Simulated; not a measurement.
# CaMn2As2: which magnetic order is lowest

Wanted: the moments of CaMn2As2 and the energy of each order that was tried.

Main program and level: unnamed code; PBEsol; plane-wave spin-polarised DFT, collinear, default PAW files, self-consistent single point.

### Step 1. Starting point

The structure is trigonal, space group P-3m1 (No. 164). The conventional cell has a = 4.000 Å, b = 4.000 Å, c = 6.996 Å, α = 90.00°, β = 90.00°, γ = 120.00°. Ca has 6 As at 2.99 Å nearest. Mn has 4 As at 2.41 to 2.44 Å nearest. Nearest to As lie 4 Mn at 2.41 to 2.44 Å and 3 Ca at 2.99 Å. Farther neighbours are not listed.

Coordinates:

```cif
data_structure
_symmetry_space_group_name_H-M 'P-3m1'
_symmetry_Int_Tables_number 164
_cell_length_a 4.0003
_cell_length_b 4.0003
_cell_length_c 6.9955
_cell_angle_alpha 90.000
_cell_angle_beta 90.000
_cell_angle_gamma 120.000
_cell_volume 96.95
loop_
_atom_site_label
_atom_site_type_symbol
_atom_site_symmetry_multiplicity
_atom_site_Wyckoff_symbol
_atom_site_fract_x
_atom_site_fract_y
_atom_site_fract_z
_atom_site_occupancy
Ca1 Ca 1 a 0.00000 0.00000 0.00000 1
Mn1 Mn 2 d 0.33333 0.66667 0.61587 1
As1 As 2 d 0.66667 0.33333 0.72910 1
```

### Step 2. Run 1 (ferro ++)

A self-consistent run from these starting moments shows which magnetic state they lead to.

All moments start parallel, the simplest order.

input.yaml

```yaml
crystal:
  lattice:
    - [4.0003377127, 0.0, 0.0]
    - [-2.0001688564, 3.4643940829, 0.0]
    - [0.0, 0.0, 6.995535]
  atoms:
    - { symbol: Ca, position: [0.0, 0.0, 0.0] }
    - { symbol: Mn, position: [0.33333333, 0.66666667, 0.615869], spin: 3.5 }
    - { symbol: Mn, position: [0.66666667, 0.33333333, 0.384131], spin: 3.5 }
    - { symbol: As, position: [0.66666667, 0.33333333, 0.729099] }
    - { symbol: As, position: [0.33333333, 0.66666667, 0.270901] }
magnetization:
  spin_polarized: true
kpoints:
  mp_grid: { grid: [10, 10, 6] }
hamiltonian:
  xc: pbesol
scf:
  occupations: { method: fermi_dirac, width: 0.1 }
  lower_state_search: "off"
checkpoint:
  write: ground.run
  compress: false
  write_wavefunctions: false
  write_every: 100000
```

Launch:

```
$ dft run input.yaml --threads 8 --pin off --max-ram 15360MiB --backend cpu --events-out ev --progress --plain --runs-dir out
```

Numbers of over 12 decimals in the logs are rounded to 6 here.

Log:

```text
Engine: dft, aarch64-unknown-linux-gnu
Pseudopotentials: kind: paw
Pseudopotential: Ca, paw, valence charge 10, recommended cutoff 420 eV (normal), Ca.paw
Pseudopotential: Mn, paw, valence charge 15, recommended cutoff 420 eV (normal), Mn.paw
Pseudopotential: As, paw, valence charge 15, recommended cutoff 420 eV (normal), As.paw
Functional definition: PBEsol
  exchange = pbesol_x
  correlation = pbesol_c
Crystal: 5 atoms, lattice volume = 96.949 Å³
Basis set: ecut = 420 eV, 1919 PW (Γ)
Bands: 47, of which v1, the nominal top of the filled ones, is band 35 counted from 1 (34 counted from 0)
Symmetry: 12 space group operations
Space group: P-3m1 (ITA 164), of the structure as read, at distance tolerance 4.6e-5 Å
Magnetic group: BNS 164.85 (UNI 1315), of the structure as read, at distance tolerance 4.6e-5 Å
k-points: 72 of 600
Non-local potential: Ca, projectors of the file, l = 0: 3, l = 1: 2, l = 2: 2
Non-local potential: Mn, projectors of the file, l = 0: 3, l = 1: 2, l = 2: 3, l = 3: 1
Non-local potential: As, projectors of the file, l = 0: 2, l = 1: 2, l = 2: 3, l = 3: 1
PAW form: soft (Blöchl's): semilocal exchange-correlation on the pseudo side does not see the compensation charge
PAW frozen core: Ca, regenerated for the run's functional, and the local potential with it (the file was generated under x = pbe(κ = 0.804, μ = 0.219515), c = pbe(β = 0.066725))
PAW frozen core: Mn, regenerated for the run's functional, and the local potential with it (the file was generated under x = pbe(κ = 0.804, μ = 0.219515), c = pbe(β = 0.066725))
PAW frozen core: As, regenerated for the run's functional, and the local potential with it (the file was generated under x = pbe(κ = 0.804, μ = 0.219515), c = pbe(β = 0.066725))
PAW one-centre angular grid: Ca, 110 points (default); XC on 64 Gauss nodes
PAW one-centre angular grid: Mn, 590 points (default); XC on 64 Gauss nodes
PAW one-centre angular grid: As, 590 points (default); XC on 64 Gauss nodes
Initial density: superposition of atomic densities (chi_scale 0.1, normalization cell, long waves kept (reshape's long-wave potential 0.10 eV rms))
Starting moments: Σ|m| = 7 μB on 2 of 5 sites
Initial wavefunctions: pseudopotential atomic-orbital guess
Functional: x = pbesol(κ = 0.804, μ = 0.123457), c = pbesol(β = 0.046)
SCF iter   1: F=—  HF=-19161.234274 eV  |F-HF|=—  |Δ(HF+E_count)|=         —  Δρ=6.19e-2 (↑3.31e-2 ↓6.19e-2)  dr2=9.34e0  dr2_m=3.95e-1  M=5.409 μB ∫|m|=6.151 μB  β_m=0.30  ethr=3.10e-3  ⟨swp⟩=8.9  Hψ=29463  notcnv=0  defer=2
preconditioner: auto → Kerker (q_TF=auto, 2.584 Å⁻¹)  [metal: Δε(μ)=0.002 eV  Ē_g=6.477 eV  σ=0.100 eV  W_gap=0.01  n_scr=34 (ndim 8)  ℏωp=19.2 eV  f_vac=0.000  D(μ)=4.53/eV (n_scr^D=36)]
spin=Collinear: Kerker preconditioning applied to the charge; magnetization (m = ρ↑ − ρ↓) channel mixes plain (no charge-response kernel on spin).
SCF iter   2: F=—  HF=-19160.048604 eV  |F-HF|=—  |Δ(HF+E_count)|=    1.19e0  Δρ=2.96e-2 (↑2.96e-2 ↓2.12e-2)  dr2=2.60e0  dr2_m=2.82e-1  M=5.811 μB ∫|m|=6.432 μB  β_m=0.30  ethr=3.10e-3  ⟨swp⟩=3.4  Hψ=13387  notcnv=0  defer=213
Mixer restart at iter 2: flushing history
spin-set hold released at iteration 2 (the charge has settled, or the pull on large starting moments outlasts its swing): the magnetisation degrees of freedom join the quasi-Newton model from the next iteration; the mixer history was flushed
SCF iter   3: F=—  HF=-19159.767172 eV  |F-HF|=—  |Δ(HF+E_count)|=   2.81e-1  Δρ=2.14e-2 (↑1.77e-2 ↓2.14e-2)  dr2=1.14e0  dr2_m=1.97e-1  M=5.665 μB ∫|m|=6.299 μB  β_m=0.57  ethr=3.10e-3  ⟨swp⟩=2.3  Hψ=8496  notcnv=0  defer=207
SCF iter   4: F=—  HF=-19159.664222 eV  |F-HF|=—  |Δ(HF+E_count)|=   1.03e-1  Δρ=2.84e-2 (↑2.84e-2 ↓8.99e-3)  dr2=1.48e0  dr2_m=1.04e-1  M=5.482 μB ∫|m|=6.055 μB  β_m=0.49  ethr=1.63e-3  ⟨swp⟩=3.2  Hψ=10893  notcnv=0  defer=207
SCF iter   5: F=—  HF=-19159.501982 eV  |F-HF|=—  |Δ(HF+E_count)|=   1.62e-1  Δρ=5.09e-3 (↑5.09e-3 ↓3.05e-3)  dr2=3.76e-2  dr2_m=8.93e-3  M=5.308 μB ∫|m|=5.908 μB  β_m=0.63  ethr=1.63e-3  ⟨swp⟩=2.8  Hψ=10949  notcnv=0  defer=223
SCF iter   6: F=—  HF=-19159.499519 eV  |F-HF|=—  |Δ(HF+E_count)|=   2.46e-3  Δρ=2.23e-3 (↑2.23e-3 ↓1.45e-3)  dr2=9.43e-3  dr2_m=1.71e-3  M=5.244 μB ∫|m|=5.829 μB  β_m=0.73  ethr=5.37e-5  ⟨swp⟩=2.2  Hψ=9030  notcnv=0  defer=221
SCF iter   7: F=—  HF=-19159.499235 eV  |F-HF|=—  |Δ(HF+E_count)|=   2.83e-4  Δρ=1.20e-3 (↑5.13e-4 ↓1.20e-3)  dr2=3.42e-3  dr2_m=2.04e-4  M=5.205 μB ∫|m|=5.784 μB  β_m=0.86  ethr=1.35e-5  ⟨swp⟩=2.2  Hψ=8382  notcnv=0  defer=221
SCF iter   8: F=—  HF=-19159.499167 eV  |F-HF|=—  |Δ(HF+E_count)|=   6.87e-5  Δρ=3.30e-4 (↑3.30e-4 ↓3.24e-4)  dr2=4.81e-4  dr2_m=3.05e-6  M=5.185 μB ∫|m|=5.759 μB  β_m=0.77  ethr=4.89e-6  ⟨swp⟩=2.0  Hψ=8495  notcnv=0  defer=221
SCF iter   9: F=—  HF=-19159.499028 eV  |F-HF|=—  |Δ(HF+E_count)|=   1.39e-4  Δρ=2.30e-4 (↑2.30e-4 ↓1.46e-4)  dr2=1.32e-4  dr2_m=2.75e-6  M=5.182 μB ∫|m|=5.755 μB  β_m=0.89  ethr=6.87e-7  ⟨swp⟩=2.0  Hψ=10317  notcnv=0  defer=221
SCF iter  10: F=—  HF=-19159.499025 eV  |F-HF|=—  |Δ(HF+E_count)|=   2.92e-6  Δρ=3.53e-5 (↑2.34e-5 ↓3.53e-5)  dr2=4.18e-6  dr2_m=1.59e-7  M=5.180 μB ∫|m|=5.754 μB  β_m=0.94  ethr=1.89e-7  ⟨swp⟩=2.0  Hψ=7602  notcnv=0  defer=221
SCF iter  11: F=—  HF=-19159.499025 eV  |F-HF|=—  |Δ(HF+E_count)|=   4.38e-7  Δρ=9.92e-6 (↑9.06e-6 ↓9.92e-6)  dr2=6.37e-7  dr2_m=1.97e-9  M=5.179 μB ∫|m|=5.753 μB  β_m=0.97  ethr=5.97e-9  ⟨swp⟩=2.4  Hψ=9480  notcnv=0  defer=221
SCF iter  12: F=—  HF=-19159.499025 eV  |F-HF|=—  |Δ(HF+E_count)|=   3.58e-8  Δρ=7.59e-6 (↑7.59e-6 ↓5.06e-6)  dr2=2.80e-7  dr2_m=1.77e-9  M=5.179 μB ∫|m|=5.753 μB  β_m=0.90  ethr=9.11e-10  ⟨swp⟩=2.0  Hψ=8163  notcnv=0  defer=221
SCF iter  13: F=-19159.499025 eV  HF=-19159.499025 eV  |F-HF|=2.05e-8  |Δ(HF+E_count)|=   2.75e-8  Δρ=1.74e-6 (↑1.54e-6 ↓1.74e-6)  dr2=2.43e-8  dr2_m=4.47e-11  M=5.179 μB ∫|m|=5.753 μB  ethr=1.43e-10  ⟨swp⟩=1.2  Hψ=13942  notcnv=0
SCF 1 converged in 13 iterations: F = -19159.499025 eV  dr2 = 2.43e-8
  greatest PAW one-centre occupation: 1.001 electrons in one spin orbital (limit 2), on the Mn atom at site 2 (counted from 0), in its partial waves of l = 1
SCF converged after 13 iterations
Magnetization: 5.1791 μB (37.5895 up, 32.4105 down)
Absolute magnetization: 5.7500 μB (∫|ρ↑−ρ↓|, with the PAW one-centre terms)
Spin contamination: 0.1961 ħ² per cell (⟨S²⟩ above its minimum at these occupations)
Per-site moments (μB) at R_I (Å): [(-0.00272457, 1.232376), (2.487166, 0.995460), (2.487166, 0.995460), (-0.084943, 0.995460), (-0.084943, 0.995460)]
Free energy (F): -19159.499025 eV
Harris-Foulkes:  -19159.499025 eV  (|F-HF|=2.05e-8)
Internal energy: -19159.370051 eV  (E = F + TS)
E sigma→0 (E₀):  -19159.434538 eV
Entropy (-TS):   -0.128974 eV (-25.795 meV/atom)
Fermi energy:    11.106470 eV
--- Per-component energies (eV) ---
  E_band       = -1122.818072
  E_kinetic    = 1097.467794
  E_local      = -9463.686819  (includes V_loc(G=0)·N_el)
  E_nonlocal   = -778.799161
  E_hartree    = 4424.708574
  E_xc         = -519.086404
  E_vxc        = -619.314021  (∫ρ·V_xc dr)
  E_paw        = -6969.475058  (= ΣΔE_a)
  E_vpaw       = -207.912531  (= ΣTr[D̂ρ^β])
  E_aug_tail   = -0.000008  (compensation charges beyond the density's cutoff)
  E_ewald      = -6952.889922
  E_core_change = 2.390952  (= ΣΔE_core)
  E_smearing   = -0.128974  (= −TS)
  E_closure    = 0.000000  (closes the sum)
  Σ components = -19159.499025   (vs F -19159.499025, Δ=0.00e0)
```

Wall time 10 s (8 threads of Arm Neoverse N1, shared host); peak memory 0.8 GiB; 75 s of CPU time.

In the SCF lines HF is the Harris–Foulkes energy and dr2 the Hartree energy of the density residual, in eV; the loop may stop once dr2 is under the threshold and the program's other checks hold. Hψ counts applications of the Hamiltonian.

Site moment by atom:

```
atom  site moment (μB)
 Ca1              0.00
 Mn2              2.49
 Mn3              2.49
 As4             -0.08
 As5             -0.08
```

The run ends ferromagnetic, with moments up to 2.49 μB.

### Step 3. Start 2: antiferro +−

Opposed moments come next; the k mesh has the same density, so that energies compare.

input.yaml, as its differences from that of step 2:

```diff
@@ -8,3 +8,3 @@
     - { symbol: Mn, position: [0.33333333, 0.66666667, 0.615869], spin: 3.5 }
-    - { symbol: Mn, position: [0.66666667, 0.33333333, 0.384131], spin: 3.5 }
+    - { symbol: Mn, position: [0.66666667, 0.33333333, 0.384131], spin: -3.5 }
     - { symbol: As, position: [0.66666667, 0.33333333, 0.729099] }
```

Log:

```text
[...]
Crystal: 5 atoms, lattice volume = 96.949 Å³
Basis set: ecut = 420 eV, 1919 PW (Γ)
Bands: 47, of which v1, the nominal top of the filled ones, is band 35 counted from 1 (34 counted from 0)
Symmetry: 6 space group operations
[...]
k-points: 72 of 600 (time reversal used)
[...]
Starting moments: Σ|m| = 7 μB on 2 of 5 sites
Starting magnetic order: antiferromagnet; an inversion exchanges its spin sublattices: spin-degenerate at every k-point
[...]
SCF iter   1: F=—  HF=-19161.503812 eV  |F-HF|=—  |Δ(HF+E_count)|=         —  Δρ=4.28e-2 (↑4.28e-2 ↓4.28e-2)  dr2=7.75e0  dr2_m=9.46e-2  M=-0.000 μB ∫|m|=6.591 μB  β_m=0.30  ethr=3.10e-3  ⟨swp⟩=8.2  Hψ=29695  notcnv=0  defer=24
[...]
SCF iter  17: F=-19159.866756 eV  HF=-19159.866756 eV  |F-HF|=2.10e-9  |Δ(HF+E_count)|=   3.09e-9  Δρ=5.99e-7 (↑5.99e-7 ↓5.96e-7)  dr2=1.87e-9  dr2_m=3.42e-11  M=-0.000 μB ∫|m|=7.178 μB  ethr=3.65e-11  ⟨swp⟩=1.0  Hψ=16366  notcnv=0
SCF 1 converged in 17 iterations: F = -19159.866756 eV  dr2 = 1.87e-9
[...]
SCF converged after 17 iterations
an eigenvalue changed by more than its tolerance at an iteration that met the thresholds in force, so the SCF went on 1 time: the last check found none over its tolerance
Magnetization: -0.0000 μB (35.0000 up, 35.0000 down)
Absolute magnetization: 7.1822 μB (∫|ρ↑−ρ↓|, with the PAW one-centre terms)
[...]
Per-site moments (μB) at R_I (Å): [(-2.1873233206491847e-9, 1.232376), (3.110199, 0.995460), (-3.110200, 0.995460), (-0.013668, 0.995460), (0.013668, 0.995460)]
Free energy (F): -19159.866756 eV
[...]
Internal energy: -19159.778645 eV  (E = F + TS)
E sigma→0 (E₀):  -19159.822701 eV
Entropy (-TS):   -0.088112 eV (-17.622 meV/atom)
Fermi energy:    11.324364 eV
[...]
```

Wall time 22 s (8 threads); peak memory 0.8 GiB; 2.8 min of CPU time.

Site moment by atom:

```
atom  site moment (μB)
 Ca1              0.00
 Mn2              3.11
 Mn3             -3.11
 As4             -0.01
 As5              0.01
```

The run ends antiferromagnetic, with moments up to 3.11 μB, 73.5 meV an atom below the first run in free energy.

### Step 4. Order 3, typed as antiferro q=(0,1/2,0) +−−+

Wavevectors q are in fractions of the reciprocal vectors of the first cell as typed.

The cell is doubled to 10 atoms to hold this order.

input.yaml, the sections that differ from step 3:

```yaml
crystal:
  lattice:
    - [4.0003377127, 0.0, 0.0]
    - [-4.0003377128, 6.9287881658, 0.0]
    - [0.0, 0.0, 6.995535]
  atoms:
    - { symbol: Ca, position: [0.0, 0.0, 0.0] }
    - { symbol: Ca, position: [0.0, 0.5, 0.0] }
    - { symbol: Mn, position: [0.33333333, 0.333333335, 0.615869], spin: 3.5 }
    - { symbol: Mn, position: [0.33333333, 0.833333335, 0.615869], spin: -3.5 }
    - { symbol: Mn, position: [0.66666667, 0.166666665, 0.384131], spin: -3.5 }
    - { symbol: Mn, position: [0.66666667, 0.666666665, 0.384131], spin: 3.5 }
    - { symbol: As, position: [0.66666667, 0.166666665, 0.729099] }
    - { symbol: As, position: [0.66666667, 0.666666665, 0.729099] }
    - { symbol: As, position: [0.33333333, 0.333333335, 0.270901] }
    - { symbol: As, position: [0.33333333, 0.833333335, 0.270901] }
kpoints:
  mp_grid: { grid: [10, 5, 6] }
# magnetization, hamiltonian, scf, checkpoint: as in step 3
```

Log:

```text
[...]
Crystal: 10 atoms, lattice volume = 193.899 Å³
Basis set: ecut = 420 eV, 3817 PW (Γ)
Bands: 93, of which v1, the nominal top of the filled ones, is band 70 counted from 1 (69 counted from 0)
Symmetry: 4 space group operations
[...]
k-points: 96 of 300
[...]
Starting moments: Σ|m| = 14 μB on 4 of 10 sites
[...]
Per-site moments (μB) at R_I (Å): [(0.00112649, 1.232376), (-0.00112649, 1.232376), (3.103592, 0.995460), (-3.103592, 0.995460), (-3.103592, 0.995460), (3.103592, 0.995460), (-0.0056072, 0.995460), (0.0056072, 0.995460), (0.0056072, 0.995460), (-0.0056072, 0.995460)]
Free energy (F): -38319.413743 eV
[...]
Internal energy: -38319.214687 eV  (E = F + TS)
E sigma→0 (E₀):  -38319.314215 eV
Entropy (-TS):   -0.199056 eV (-19.906 meV/atom)
Fermi energy:    11.159224 eV
[...]
[key lines of the parts left out:]
SCF converged after 14 iterations
Magnetization: 0.0000 μB (70.0000 up, 70.0000 down)
```

It took 34 s on 8 threads; peak memory 2.3 GiB; 4.4 min of CPU time.

Site moment by atom:

```
atom  site moment (μB)
 Ca1              0.00
 Ca2              0.00
 Mn3              3.10
 Mn4             -3.10
 Mn5             -3.10
 Mn6              3.10
 As7             -0.01
 As8              0.01
 As9              0.01
As10             -0.01
```

The run ends antiferromagnetic, with moments up to 3.10 μB, 41.6 meV an atom below the first run in free energy.

### Step 5. Start 4: antiferro q=(0,1/2,1/2) +−+−

A self-consistent run from these starting moments shows which magnetic state they lead to.

The cell is doubled to 10 atoms to hold this order.

This run holds the same structure in another cell (c 6.996 → 8.059 Å, α 90.0 → 60.2°, β 90.0 → 104.4°).

input.yaml, the sections that differ from step 4:

```yaml
crystal:
  lattice:
    - [4.0003377127, 0.0, 0.0]
    - [-4.0003377128, 6.9287881658, 0.0]
    - [-2.0001688564, 3.4643940829, 6.995535]
  atoms:
    - { symbol: Ca, position: [0.0, 0.0, 0.0] }
    - { symbol: Ca, position: [0.0, 0.5, 0.0] }
    - { symbol: Mn, position: [0.33333333, 0.025398835, 0.615869], spin: 3.5 }
    - { symbol: Mn, position: [0.33333333, 0.525398835, 0.615869], spin: -3.5 }
    - { symbol: Mn, position: [0.66666667, 0.974601165, 0.384131], spin: 3.5 }
    - { symbol: Mn, position: [0.66666667, 0.474601165, 0.384131], spin: -3.5 }
    - { symbol: As, position: [0.66666667, 0.802117165, 0.729099] }
    - { symbol: As, position: [0.66666667, 0.302117165, 0.729099] }
    - { symbol: As, position: [0.33333333, 0.197882835, 0.270901] }
    - { symbol: As, position: [0.33333333, 0.697882835, 0.270901] }
kpoints:
  mp_grid: { grid: [10, 10, 10] }
# magnetization, hamiltonian, scf, checkpoint: as in step 4
```

Log:

```text
[...]
Crystal: 10 atoms, lattice volume = 193.899 Å³
Basis set: ecut = 420 eV, 3823 PW (Γ)
Bands: 93, of which v1, the nominal top of the filled ones, is band 70 counted from 1 (69 counted from 0)
Symmetry: 4 space group operations
[...]
k-points: 282 of 1000
[...]
Starting moments: Σ|m| = 14 μB on 4 of 10 sites
[...]
Per-site moments (μB) at R_I (Å): [(-0.018150, 1.232376), (0.018150, 1.232376), (2.869310, 0.995460), (-2.869310, 0.995460), (2.869310, 0.995460), (-2.869310, 0.995460), (-0.034070, 0.995460), (0.034070, 0.995460), (-0.034070, 0.995460), (0.034070, 0.995460)]
Free energy (F): -38319.183732 eV
[...]
Internal energy: -38318.961807 eV  (E = F + TS)
E sigma→0 (E₀):  -38319.072769 eV
Entropy (-TS):   -0.221926 eV (-22.193 meV/atom)
Fermi energy:    11.100482 eV
[...]
[key lines of the parts left out:]
SCF converged after 13 iterations
Magnetization: 0.0000 μB (70.0000 up, 70.0000 down)
```

Wall time 82 s (8 threads); peak memory 5 GiB; 11 min of CPU time.

The run ends antiferromagnetic, with moments up to 2.87 μB, 18.6 meV an atom below the first run in free energy.

### Step 6. Start 5: antiferro q=(0,1/2,1/2) +−−+

The cell is doubled to 10 atoms to hold this order.

input.yaml, as its differences from that of step 5:

```diff
@@ -10,4 +10,4 @@
     - { symbol: Mn, position: [0.33333333, 0.525398835, 0.615869], spin: -3.5 }
-    - { symbol: Mn, position: [0.66666667, 0.974601165, 0.384131], spin: 3.5 }
-    - { symbol: Mn, position: [0.66666667, 0.474601165, 0.384131], spin: -3.5 }
+    - { symbol: Mn, position: [0.66666667, 0.974601165, 0.384131], spin: -3.5 }
+    - { symbol: Mn, position: [0.66666667, 0.474601165, 0.384131], spin: 3.5 }
     - { symbol: As, position: [0.66666667, 0.802117165, 0.729099] }
```

Log:

```text
[...]
Crystal: 10 atoms, lattice volume = 193.899 Å³
Basis set: ecut = 420 eV, 3823 PW (Γ)
Bands: 93, of which v1, the nominal top of the filled ones, is band 70 counted from 1 (69 counted from 0)
Symmetry: 4 space group operations
[...]
k-points: 282 of 1000
[...]
Starting moments: Σ|m| = 14 μB on 4 of 10 sites
[...]
Free energy (F): -38319.447672 eV
[...]
Internal energy: -38319.268918 eV  (E = F + TS)
E sigma→0 (E₀):  -38319.358295 eV
Entropy (-TS):   -0.178754 eV (-17.875 meV/atom)
Fermi energy:    11.179088 eV
[...]
[key lines of the parts left out:]
SCF converged after 14 iterations
Magnetization: 0.0000 μB (70.0000 up, 70.0000 down)
```

Run time: 1.7 min. Hardware: 8 threads; peak memory 5 GiB.

The run ends antiferromagnetic, with moments up to 3.12 μB, 45.0 meV an atom below the first run in free energy.

[end of part 1 of 2]

[Logs and program files are shortened in this print: banners, set-up blocks, solver, clock and traceback lines can be left out without a mark of their own.]

[Logs are printed without paths, hosts, clocks, repeated set-up lines and the standing remarks that a program may print on its own settings, such as how far it seeks lower states.]

[Hosts, paths, dates, database ids (printed as entryN), source tags and the programs' standing remarks are cut or masked in the printed files.]

[Where a cell is said to come from a database of computed structures, the database is the Materials Project.]
